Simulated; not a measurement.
## A convergence test on Mg2Ge (Fm-3m): k mesh of the density

Aim: see how gap, energy and time of Mg2Ge (Fm-3m) follow the k mesh of the density.

Method: DFT, PBE, plane waves, PAW; PAW set soft_1.

Report form: the programs' logs are mostly left out.

The database entry behind the starting cell differs from later determinations by our own check (0.1 to 0.3 % short, probably kX units), so it need not match the best structure at ambient conditions.

## 1. Starting point

The structure is cubic, space group Fm-3m (No. 225). Conventional cell: a = 6.378 Å, b = 6.378 Å, c = 6.378 Å, α = 90.00°, β = 90.00°, γ = 90.00°. Mg has 4 Ge at 2.76 Å nearest. Ge has 8 Mg at 2.76 Å nearest. Farther neighbours are not listed.

As a file:

```cif
data_structure
_symmetry_space_group_name_H-M 'Fm-3m'
_symmetry_Int_Tables_number 225
_cell_length_a 6.3780
_cell_length_b 6.3780
_cell_length_c 6.3780
_cell_angle_alpha 90.000
_cell_angle_beta 90.000
_cell_angle_gamma 90.000
_cell_volume 259.45
loop_
_atom_site_label
_atom_site_type_symbol
_atom_site_symmetry_multiplicity
_atom_site_Wyckoff_symbol
_atom_site_fract_x
_atom_site_fract_y
_atom_site_fract_z
_atom_site_occupancy
Mg1 Mg 8 c 0.25000 0.75000 0.75000 1
Ge1 Ge 4 a 0.00000 0.00000 0.00000 1
```

The cell and positions come from the Crystallography Open Database and are kept as given unless a step says otherwise.

## 2. k mesh of the density: 2×2×2

File input.yaml:

```yaml
crystal:
  lattice:
    - [0.0, 3.189, 3.189]
    - [3.189, 0.0, 3.189]
    - [3.189, 3.189, 0.0]
  atoms:
    - { symbol: Mg, position: [0.25, 0.25, 0.25] }
    - { symbol: Mg, position: [0.75, 0.75, 0.75] }
    - { symbol: Ge, position: [0.0, 0.0, 0.0] }
kpoints:
  mp_grid: { grid: [2, 2, 2] }
  band_path:
    path:
      - [0.0, 0.0, 0.0]
      - [0.5, 0.0, 0.5]
      - [0.625, 0.25, 0.625]
      - [0.375, 0.375, 0.75]
      - [0.5, 0.5, 0.5]
      - [0.5, 0.25, 0.75]
    npoints: 1
hamiltonian:
  xc: pbe
  pseudopotentials: { kind: paw, paw: { folder: soft_1 } }
scf:
  occupations: { method: fixed }
  n_extra_bands: 5
output:
  eigenvalues: true
```

Command:

```
> dft run input.yaml --threads 24 --pin off --max-ram 82944MiB --backend cuda --events-out ev --progress --plain --runs-dir out --devices 1 --max-vram 78GiB
```

Wall time 0.9 s (1 × NVIDIA GB200 (shared by 2 runs) with 24 threads of Arm Neoverse V2, shared host); peak memory 1.1 GiB; 1.4 s of CPU time.

This step gave:

| Quantity | Value |
| --- | --- |
| gap | -0.07032 eV |
| valence top at | Γ |
| conduction bottom at | X |
| least direct gap | 1.040 eV |

At this level the bands touch or overlap.

## 3. k mesh of the density: 4×4×4

Edit input.yaml of step 2 so:

```diff
@@ -10,3 +10,3 @@
 kpoints:
-  mp_grid: { grid: [2, 2, 2] }
+  mp_grid: { grid: [4, 4, 4] }
   band_path:
```

Wall time 1.2 s (1 × NVIDIA GB200 (shared by 2 runs) with 24 threads); peak memory 1.1 GiB.

Numbers from this step:

- gap: 0.1062 eV
- valence top at: Γ
- conduction bottom at: X
- least direct gap: 1.051 eV

The gap is 0.106 eV, +0.176 eV from the run before at this level.

## 4. k mesh of the density: 6×6×6 (the default)

input.yaml, the sections that differ from step 3:

```yaml
kpoints:
  mp_grid: { grid: [6, 6, 6] }
  band_path:
    path:
      - [[0.0, 0.0, 0.0], [0.5, 0.0, 0.5], [0.625, 0.25, 0.625]]
      - [[0.375, 0.375, 0.75], [0.0, 0.0, 0.0], [0.5, 0.5, 0.5], [0.5, 0.25, 0.75], [0.5, 0.0, 0.5]]
    npoints: 10
scf:
  occupations: { method: fermi_dirac, width: 0.02 }
  n_extra_bands: 5
# crystal, hamiltonian, output: as in step 3
```

The job ended after 1.1 s (1 × NVIDIA GB200 (shared by 2 runs) with 24 threads; peak memory 1.1 GiB; 1.9 s of CPU time).

Numbers from this step:

```
gap                  : 0.1388 eV
valence top at       : Γ
conduction bottom at : X
least direct gap     : 1.057 eV
```

The gap is 0.139 eV, +0.033 eV from the run before at this level.

## 5. k mesh of the density: 10×10×10

input.yaml, the sections that differ from step 4:

```yaml
kpoints:
  mp_grid: { grid: [10, 10, 10] }
  band_path:
    path:
      - [0.0, 0.0, 0.0]
      - [0.5, 0.0, 0.5]
      - [0.625, 0.25, 0.625]
      - [0.375, 0.375, 0.75]
      - [0.5, 0.5, 0.5]
      - [0.5, 0.25, 0.75]
    npoints: 1
scf:
  occupations: { method: fixed }
  n_extra_bands: 5
# crystal, hamiltonian, output: as in step 4
```

It took 1.2 s on 1 × NVIDIA GB200 (shared by 2 runs) with 24 threads; peak memory 1.1 GiB.

Numbers from this step:

| Property | Result |
| --- | --- |
| gap | 0.1473 eV |
| valence top at | Γ |
| conduction bottom at | X |
| least direct gap | 1.059 eV |

The gap is 0.147 eV, +0.008 eV from the run before at this level.

## 6. The series

Differences are against the last row; a negative gap means that bands overlap, and a run with a band path holds that path's time. Times are wall times on 1 × NVIDIA GB200 (shared by 2 runs) with 24 threads of Arm Neoverse V2, shared host, good to a factor of about two.

```
k mesh of the density  gap (eV)  direct gap (eV)  gap error (eV)  energy error (meV/atom)  irreducible k   time
                2×2×2    -0.070            1.040          −0.218                   +733.1              3  0.9 s
                4×4×4     0.106            1.051          −0.041                    +59.7              8  1.2 s
                6×6×6     0.139            1.057          −0.008                     +8.3             16  1.1 s
             10×10×10     0.147            1.059          +0.000                     +0.0             47  1.2 s
```

## 7. Summary of results

| Item | Value |
| --- | --- |
| 2×2×2 | -0.070 eV |
| 4×4×4 | 0.106 eV |
| 6×6×6 | 0.139 eV |
| 10×10×10 | 0.147 eV |

In words: The gap holds to 0.02 eV from 6×6×6 on. At 2×2×2 the gap is off by −0.218 eV and the energy by +733 meV/atom. The gap is read over the mesh and added points near the edges, so meshes differ mainly through the density and, for a hybrid, the exchange operator.

[Paths, hosts, dates, memory and timing lines, banners, echoed tables and standing remarks are left out of the program output.]

[Logs are printed without paths, hosts, clocks, repeated set-up lines and the standing remarks that a program may print on its own settings, such as how far it seeks lower states.]

[Runs of the session that timed out or met a known fault of the program may be left out.]

[Cells called generated may have been cut or substituted from an entry of the Crystallography Open Database or the Materials Project.]

[Hosts, paths, dates, database ids (printed as entryN), source tags and the programs' standing remarks are cut or masked in the printed files.]
